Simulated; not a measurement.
# The complex V_N-Cd_Al in AlN (P6_3mc) at charge +1, part 2 of 2

Aim: the structure, spin and electronic states of V_N-Cd_Al in AlN (P6_3mc) with charge +1. The model is a cell of 72 host atoms with 1 site emptied and Cd put on another atom's site.

Plane-wave PAW DFT, r2SCAN; relaxation and single points of a defect supercell at fixed charge in a uniform background.

So far: Starting point; Relaxation, r2SCAN.

### 3. Levels and charges at this geometry

Level of this step: plane-wave PAW DFT, r2SCAN; single point of a charged defect supercell on the structure relaxed with r2SCAN; PAW set soft_1.

Defect states can disperse in a cell of this size, so the energy is taken again at a 2×2×2 shifted mesh, on the relaxed structure. This run also reports how far each state near the gap is spread, and the spin density at the nuclei.

The sampling is now a 2×2×2 shifted mesh.

The input, qp1_M1.point/input.yaml:

```yaml
crystal:
  checkpoint: "../qp1_M1.relax.run"
  host: checkpoint
total_charge: 1
basis:
  ecutwfc: 500
  xc_grid: 2
hamiltonian:
  xc: r2scan
  pseudopotentials: { kind: paw, paw: { folder: soft_1 } }
kpoints:
  mp_grid: { grid: [2, 2, 2], shift: [0.5, 0.5, 0.5] }
magnetization:
  spin_polarized: true
  initial_magnetization: 1
  spin_locking: { lock_magnetization: hard }
scf:
  occupations: { method: fermi_dirac, width: 0.01 }
  max_iter: 80
output:
  forces: true
  eigenvalues: true
  charged_corrections:
    epsilon: [4.49, 4.49, 4.72]
    static_epsilon: [8.15, 8.15, 9.65]
    defect_position: [0.666667, 0.5, 0.47]
  eigenstates: { localisation: true }
  populations: true
  efg: {}
  band_densities: [{ bands: [v1, v1] }, { bands: [c1, c1] }]
  write_density: true
  write_potential: true
  volumetric_format: npy
checkpoint:
  read: "../qp1_M1.relax.run"
  write: "../qp1_M1.point.run"
  compress: false
  write_wavefunctions: false
  write_every: 100000
```

Launch:

```console
dft run input.yaml --threads 8 --pin off --max-ram 15073MiB --backend cpu --events-out ev --progress --plain --runs-dir out
```

Numbers of over 12 decimals in the logs are rounded to 6 here.

Log:

```text
[...]
crystal.checkpoint: the structure is that of <dir>, a `relax` run, at its step 9: its result, under r2scan at a charge of 1 e; 71 atoms read, 0 with a starting moment; crystal.structure_sha256 for this input is
Cd: output.efg is read without spin–orbit coupling, which moves field gradients at and beside such atoms by some per cent and up to a factor of two; PAW files take it under magnetization.noncollinear and magnetization.spin_orbit
[...]
Crystal: 71 atoms, lattice volume = 748.907 Å³
Basis set: ecut = 500 eV, 18913 PW (Γ), exchange–correlation on 144×144×150 points (8 copies of the dense FFT grid, shifted against one another)
Bands: 221, of which v1, the nominal top of the filled ones, is band 150 counted from 1 (149 counted from 0)
Symmetry: 1 space group operations
[...]
k-points: 4 of 8 (time reversal used)
[...]
Stability of the state it starts from, as read at its close in the collinear treatment: not read, because the mixer in use, unlike msr1, does not test its closes by its own steps (another_mixer); its run was given moments
Starting moments: Σ|m| = 1 μB on 71 of 71 sites; this step starts from the density that it was given
[...]
SCF iter   9: F=-40768.958378 eV  HF=-40768.958378 eV  |F-HF|=2.91e-9  |Δ(HF+E_count)|=   2.99e-8  Δρ=9.52e-7 (↑9.44e-7 ↓9.52e-7)  dr2=2.16e-8  dr2_τ=1.93e-10  dr2_m=2.19e-10  M=1.000 μB ∫|m|=1.109 μB  ethr=3.02e-11  ⟨swp⟩=6.2  Hψ=7438  notcnv=0
SCF 1 converged in 9 iterations: F = -40768.958378 eV  dr2 = 2.16e-8
[...]
this state was not tested for a lower state beside it, because the mixer in use, unlike msr1, does not test its closes by its own steps (another_mixer; see scf.mixing.algorithm and scf.lower_state_search)
SCF converged after 9 iterations
Magnetization: 1.0000 μB (150.0000 up, 149.0000 down)
Absolute magnetization: 1.1216 μB (∫|ρ↑−ρ↓|, with the PAW one-centre terms)
[...]
Per-site moments (μB) at R_I (Å): [(-7.757095058517381e-5, 0.775525), (1.4574638431567333e-6, 0.774973), (0.021589, 0.755429), [... 68 left out ...]
Free energy (F): -40768.958378 eV
[...]
Internal energy: -40768.958378 eV  (E = F + TS)
E sigma→0 (E₀):  -40768.958378 eV
Fermi energy:    8.180078 (↑ 9.705939, ↓ 8.023848) eV
[...]
--- Forces (eV/Å), atoms counted from 1 ---
  atom   1  Al     0.02411035    -0.01999531    -0.02008399
  atom   2  Al    -0.02271353     0.00912850    -0.02091945
  [... 23 atoms left out ...]
  atom  26  Al     0.00415137     0.01452370     0.00073748
  atom  27  N      0.02586377    -0.03514543     0.03141027
  [... 5 atoms left out ...]
  atom  33  Al     0.03077548    -0.02739900    -0.00677599
  atom  34  Al    -0.01631684     0.01467866    -0.03521110
  [... 1 atom left out ...]
  atom  36  Al     0.02638912    -0.01759323    -0.02235885
  [... 20 atoms left out ...]
  atom  57  Cd    -0.01288180     0.03106031    -0.04476360
  atom  58  N      0.07257472    -0.04717266     0.01816519
  atom  59  N     -0.05014304    -0.00215245    -0.02231338
  [... 3 atoms left out ...]
  atom  63  N     -0.05304820     0.02260837     0.08968778
  [... 2 atoms left out ...]
  atom  66  N      0.04381749     0.00569009     0.03813730
  [... 5 atoms left out ...]
  max |Σ_I F_I| component: 2.68e-2 eV/Å
--- PAW observables at the nuclei: V_zz in 10²¹ V/m², potentials from the cell's mean, atoms counted from 1 ---
  [... 50 lines on atoms farther from the defect left out ...]
  atom  26  Al V_zz =    +6.831677   η = 0.1391   by run symmetry: allowed
            electrostatic potential = -1230.246394 V   contact ρ = 10109.508644 e/Å³   contact ρ_s (e/Å³): all electrons +0.288082, valence +0.270716
  atom  27  N  V_zz =    +0.808951   η = 0.8132   by run symmetry: allowed
[...]
atom  33  Al V_zz =    +8.088645   η = 0.0429   by run symmetry: allowed
[...]
atom  34  Al V_zz =    +6.769573   η = 0.1289   by run symmetry: allowed
[...]
atom  36  Al V_zz =    -1.911612   η = 0.9008   by run symmetry: allowed
[...]
atom  57  Cd V_zz =   +12.280884   η = 0.2499   by run symmetry: allowed
[...]
atom  58  N  V_zz =    +2.118363   η = 0.2879   by run symmetry: allowed
[...]
atom  59  N  V_zz =    +0.535662   η = 0.7970   by run symmetry: allowed
[...]
atom  63  N  V_zz =    +2.288042   η = 0.1141   by run symmetry: allowed
[...]
atom  66  N  V_zz =    +2.120753   η = 0.2819   by run symmetry: allowed
[...]
F Makov-Payne    = n/a  (the rows are of the electrons' constant alone; dft place-levels tells what screens the charge)
[...]
--- Band table (eV; the first three rows and the last of 8) ---
[...]
[... further k-points left out ...]
--- Löwdin populations: 71 sites ---
  site symbol       q [e]    m [muB]
     0     Al      1.8460    -0.0017
     1     Al      1.8461    -0.0025
  [... 23 atoms left out ...]
    25     Al      2.0290     0.1990
    26      N      6.0574     0.0266
  [... 5 atoms left out ...]
    32     Al      1.9032     0.0408
    33     Al      2.0316     0.2017
  [... 1 atom left out ...]
    35     Al      1.9009    -0.0069
  [... 20 atoms left out ...]
    56     Cd     18.5289     0.0633
    57      N      6.1418     0.0277
    58      N      6.0644     0.0241
  [... 3 atoms left out ...]
    62      N      6.1135     0.0814
  [... 2 atoms left out ...]
    65      N      6.1414     0.0294
  [... 5 atoms left out ...]
  spilling = 0.008502 (of n_electrons = 299.000000)
--- Band densities, each state counted as filled ---
  window                                       electrons  max residual (eV)  cut levels
  bands: [v1, v1]                    1.000000 + 1.000000             1.9e-4           0
  bands: [c1, c1]                    1.000000 + 1.000000             2.2e-4           0
```

Run time: 87 s. Hardware: 8 threads of Arm Neoverse V2, shared host; peak memory 7.5 GiB; 10 min of CPU time.

In the SCF lines HF is the Harris–Foulkes energy and dr2 the Hartree energy of the density residual, in eV; the loop may stop once dr2 is under the threshold and the program's other checks hold. Hψ counts applications of the Hamiltonian.

Under r2SCAN at a 2×2×2 shifted mesh the largest force component on this structure is 0.09 eV/Å.

States next to the filling edge at the first k-point, on the run's own zero (eigenstates.tsv). The participation number counts the atoms that a state is spread over, of 71; bands count from 0.

| spin | band | energy (eV) | occupation | participation | largest share on | share |
| --- | --- | --- | --- | --- | --- | --- |
| down | 143 | 6.606 | 1.00 | 38.8 | N66 | 0.06 |
| down | 144 | 6.625 | 1.00 | 39.6 | N23 | 0.05 |
| down | 145 | 6.753 | 1.00 | 31.2 | N58 | 0.08 |
| down | 146 | 6.780 | 1.00 | 32.6 | N66 | 0.07 |
| down | 147 | 7.224 | 1.00 | 8.7 | N58 | 0.25 |
| down | 148 | 7.389 | 1.00 | 9.3 | N63 | 0.20 |
| down | 149 | 8.815 | 0.00 | 9.8 | Cd57 | 0.23 |
| down | 150 | 12.199 | 0.00 | 11.7 | Al26 | 0.21 |
| down | 151 | 12.331 | 0.00 | 16.8 | Al33 | 0.17 |
| down | 152 | 12.514 | 0.00 | 15.1 | Al34 | 0.15 |
| down | 153 | 12.981 | 0.00 | 52.4 | Al34 | 0.05 |
| up | 144 | 6.615 | 1.00 | 39.3 | N23 | 0.05 |
| up | 145 | 6.731 | 1.00 | 32.3 | N58 | 0.07 |
| up | 146 | 6.768 | 1.00 | 32.6 | N66 | 0.07 |
| up | 147 | 7.149 | 1.00 | 9.6 | N58 | 0.25 |
| up | 148 | 7.296 | 1.00 | 9.1 | N66 | 0.24 |
| up | 149 | 7.705 | 1.00 | 12.6 | Cd57 | 0.18 |
| up | 150 | 11.707 | 0.00 | 8.8 | Al26 | 0.23 |
| up | 151 | 12.008 | 0.00 | 13.9 | Al33 | 0.14 |
| up | 152 | 12.254 | 0.00 | 15.3 | Cd57 | 0.17 |
| up | 153 | 12.968 | 0.00 | 51.0 | Al34 | 0.05 |
| up | 154 | 13.168 | 0.00 | 65.1 | Al68 | 0.02 |

Under r2SCAN at the first k-point of a 2×2×2 shifted mesh, the highest filled state is spin up, spread over 13 of 71 atoms, and the lowest empty one, 1.11 eV above it, is spin down, spread over 10 of 71 atoms.

Löwdin populations of the atoms near the centre, and their excess over far atoms of the same element, which can also hold differences between inequivalent host sites (the log counts sites from 0):

| atom | distance from the centre (Å) | electrons | excess |
| --- | --- | --- | --- |
| Cd57 | 0.64 | 18.529 | - |
| N58 | 2.53 | 6.142 | 0.076 |
| N66 | 2.53 | 6.141 | 0.076 |
| Al34 | 2.54 | 2.032 | 0.178 |
| Al26 | 2.55 | 2.029 | 0.176 |
| N63 | 2.59 | 6.114 | 0.048 |
| Al33 | 2.91 | 1.903 | 0.050 |
| N59 | 2.98 | 6.064 | -0.001 |

The largest moments in the atoms' spheres: N63 0.05, N39 0.03, N32 0.03, Cd57 0.03, N3 0.02, N11 0.02 μB.

Contact couplings A = (2/3) μ0 ge μB gN μN ρs / (2S h), for each element's most abundant magnetic isotope:

| atom | isotope | distance from the centre (Å) | contact spin density (e/Å³) | A (MHz) |
| --- | --- | --- | --- | --- |
| Cd57 | 111Cd | 0.64 | 5.86 | -827.4 |
| Al34 | 27Al | 2.54 | 0.307 | 53.0 |
| Al26 | 27Al | 2.55 | 0.288 | 49.8 |
| Al41 | 27Al | 5.00 | 0.0700 | 12.1 |
| Al10 | 27Al | 3.90 | 0.0571 | 9.9 |
| Al18 | 27Al | 3.90 | 0.0518 | 8.9 |
| Al36 | 27Al | 3.03 | 0.0509 | 8.8 |
| Al33 | 27Al | 2.91 | -0.0420 | -7.3 |
| N63 | 14N | 2.59 | 0.110 | 5.3 |
| N39 | 14N | 3.26 | 0.0989 | 4.7 |

Spin density in the ab plane at fractional z = 0.470, through the centre, with atoms of Al and N and Cd within 0.45 Å of it.

Values in e/Å³, 13 rows by 16 columns, each cell a mean:
```
 0.002  0.002  0.002  0.000  0.000  0.000  0.000  0.002  0.003  0.002  0.001  0.000  0.000  0.000  0.000  0.001
 0.005  0.001  0.000  0.000  0.000  0.000  0.000  0.001  0.006  0.006  0.001  0.000  0.000  0.000  0.002  0.009
 0.001  0.000  0.000  0.000  0.000  0.000  0.000  0.002  0.008  0.012  0.003  0.000  0.001  0.006  0.004  0.004
 0.000  0.000  0.000  0.000  0.000  0.000  0.000  0.001  0.012  0.010  0.000 -0.001  0.000  0.008  0.004  0.000
 0.000  0.000  0.000  0.000  0.000  0.000  0.001  0.001  0.002  0.008  0.012  0.008  0.000  0.000  0.003  0.001
 0.000  0.000  0.001  0.001  0.000  0.001  0.000  0.011  0.043  0.051  0.029  0.013 -0.003 -0.002  0.003  0.000
 0.005  0.002  0.006  0.008  0.011  0.003  0.010  0.053  0.082  0.068  0.019  0.016 -0.001  0.003  0.003  0.005
 0.003  0.002  0.007  0.010  0.013  0.001  0.023  0.062  0.084  0.069  0.031  0.009  0.001  0.009  0.005  0.009
 0.000  0.000  0.000  0.002 -0.001  0.002  0.024  0.061  0.073  0.043  0.013  0.001  0.000  0.001  0.000  0.001
 0.000  0.000  0.000  0.000 -0.001  0.000  0.011  0.025  0.021  0.005  0.000  0.000  0.000  0.000  0.000  0.000
 0.000  0.000  0.000  0.005  0.016  0.003  0.000  0.001  0.005  0.013  0.003  0.000  0.000  0.000  0.000  0.000
 0.000  0.000  0.003  0.009  0.009  0.002  0.001  0.002  0.010  0.009  0.001  0.000  0.000  0.000  0.000  0.000
 0.000  0.002  0.009  0.006  0.000  0.000  0.000  0.001  0.009  0.006  0.001  0.000  0.000  0.000  0.000  0.000
```
Columns run along a (9.3 Å), rows up along b (9.3 Å). Atoms in or near the plane, at fractional coordinates: Al at (0.11, 0.22), N at (0.23, 0.11), Al at (0.11, 0.56), N at (0.23, 0.45), Al at (0.11, 0.89), N at (0.22, 0.78), Al at (0.44, 0.20), N at (0.56, 0.11), Al at (0.44, 0.57), Al at (0.44, 0.89), N at (0.56, 0.78), Al at (0.78, 0.22), N at (0.89, 0.11), Cd at (0.74, 0.54) and more.

Valence density in the ab plane at fractional z = 0.470, through the centre, with atoms of Al and N and Cd within 0.45 Å of it. It is the smooth field of the valence electrons, not physical close to the nuclei.

Values in e/Å³, 13 rows by 16 columns, each cell a mean:
```
 0  0  0  0  0  0  0  0  0  0  0  0  0  0  0  0
 0  0  0  1  1  1  0  0  0  1  1  0  0  0  1  1
 0  0  1  3  2  1  0  1  2  3  1  0  0  1  3  1
 0  0  1  2  1  0  0  1  2  1  0  0  0  1  1  0
 0  0  0  0  0  0  0  0  0  0  0  0  2  1  0  0
 0  0  0  0  0  0  0  0  0  0  1  8 12  2  0  0
 0  0  1  2  2  1  0  0  0  0  2  9  5  1  2  1
 0  0  1  3  1  0  0  0  0  0  1  1  0  1  2  1
 0  0  1  1  0  0  0  0  0  0  0  0  0  1  1  0
 0  0  0  0  0  0  0  0  0  0  0  0  0  0  0  0
 0  0  0  1  1  1  0  0  1  1  1  0  0  1  1  1
 0  0  1  3  2  0  0  1  2  2  1  0  0  2  3  1
 0  0  1  1  0  0  0  1  1  1  0  0  0  1  1  0
```
Columns run along a (9.3 Å), rows up along b (9.3 Å). Atoms in or near the plane, at fractional coordinates: Al at (0.11, 0.22), N at (0.23, 0.11), Al at (0.11, 0.56), N at (0.23, 0.45), Al at (0.11, 0.89), N at (0.22, 0.78), Al at (0.44, 0.20), N at (0.56, 0.11), Al at (0.44, 0.57), Al at (0.44, 0.89), N at (0.56, 0.78), Al at (0.78, 0.22), N at (0.89, 0.11), Cd at (0.74, 0.54) and more.

Electrostatic potential energy in the ab plane at fractional z = 0.470, through the centre, with atoms of Al and N and Cd within 0.45 Å of it. With pseudopotentials it is smooth inside the atoms' cores, unlike the true potential.

Values in eV, 13 rows by 16 columns, each cell a mean:
```
  7  -2  -3  -2   9   9   0  -2  -5   6  10   4  -2  -3   1  10
 -2   5   0   0   3   1  -1   4  -3   2   4  -4   6  -2  -2   1
 -1  -2  -2 -23 -18   1  -3  -1 -16 -25  -1  -2  -1  -6 -26  -6
  9   9  -1 -13   4   9   8   4 -14  -2   9   9   9   1   1  10
  9   2  -3   0   9   9   2  -3  -3   7   9   3  -5  -3   8  11
  0   3   2  -1   7   2  -2   0  -3   7  -1 -18 -22 -10   9  10
 -3  -2  -2 -13 -17  -2  -5  -2   7   7 -10 -20 -14   1  -8  -5
  7   7  -2 -24  -6   8   7   9  10   8   1   0   7  -6 -23   1
 10   6   0   1   9  11   9   4   4   7  10   9   5  -2   3  10
  4  -1   1  -3   9   8  -2  -5  -5   7   9   1   1  -1   2  10
 -4   1  -2  -5  -8  -1  -2  -1  -4  -8   1  -4   2  -3  -7  -2
  3   2  -2 -27 -15   2  -2   0 -22 -22   3   2   3 -12 -27  -3
 10   9   2  -3   8   9   9   5  -5   5  10  10   8  -3   1  10
```
Columns run along a (9.3 Å; values clipped at the 3rd and 97th percentile), rows up along b (9.3 Å). Atoms in or near the plane, at fractional coordinates: Al at (0.11, 0.22), N at (0.23, 0.11), Al at (0.11, 0.56), N at (0.23, 0.45), Al at (0.11, 0.89), N at (0.22, 0.78), Al at (0.44, 0.20), N at (0.56, 0.11), Al at (0.44, 0.57), Al at (0.44, 0.89), N at (0.56, 0.78), Al at (0.78, 0.22), N at (0.89, 0.11), Cd at (0.74, 0.54) and more.

From the caveats of place-levels on the r2SCAN run of this state at a 2×2×2 shifted mesh, each cut to its opening words:

- charge +1 (1 μB): the far atoms show a dipole or second moment of the defect's charge, for which the correction takes or leaves out 0.221 eV: further moments aren't read, and [...]
- charge +1 (1 μB): flagged: stability check not made

### 4. Outcome

```
charge                                                                 : +1
total moment                                                           : 1.00 μB, locked in the input
energy gained in the first finished relaxation of this state as set up : 5.46 eV, from the randomly displaced start
largest displacement from the ideal sites                              : 0.58 Å
atoms nearest to the centre                                            : Cd 0.64, N 2.53, N 2.53, Al 2.54, Al 2.55, N 2.59 Å
correction by place-levels, image charge and alignment (r2SCAN)        : 0.60 eV
highest filled state at the first k-point                              : spin up, spread over 13 of 71 atoms
lowest empty state at the first k-point                                : 1.11 eV above it, spin down, spread over 10 of 71 atoms
largest contact hyperfine coupling                                     : -827 MHz (111Cd, Cd57)
```

**Reading.** At charge +1 the cell relaxes by 5.46 eV from its start (a figure that depends in part on that start) in its first finished relaxation; after the last one (r2SCAN) atoms stand up to 0.58 Å from the ideal sites; at the first k-point the highest filled state is spread over 13 of 71 atoms and the lowest empty one lies 1.11 eV above it. place-levels (r2SCAN) holds charge +1 at 1 μB, and puts (+2/+1) at 0.17 eV and (+1/0) at 0.59 eV above the valence top, with a gap of 4.88 eV. The energy fell by 5.458 eV from the randomly displaced start; against the sites as typed, Al33 ends farthest off, by 0.58 Å, once the mean shift is taken out. Against a neutral run at the same places, place-levels reads the difference in charge as narrow (1.04 Å where it is widest against the cell, wide from 1.40 Å); the carrier so read can be that of either run. Keep in mind: r2SCAN makes the gap too small and tends to spread out bound carriers; spin–orbit coupling, which can matter with heavy atoms, is left out.

[Logs are printed without paths, hosts, clocks, repeated set-up lines and the standing remarks that a program may print on its own settings, such as how far it seeks lower states.]

[Hosts, paths, dates, database ids (printed as entryN), source tags and the programs' standing remarks are cut or masked in the printed files.]

[A defect's name tells the site on which it was built; relaxed atoms can leave that site.]

[For some hosts the program warned that the k-mesh of the response run may be too coarse for force constants and the static dielectric constant; such warnings are not shown here.]
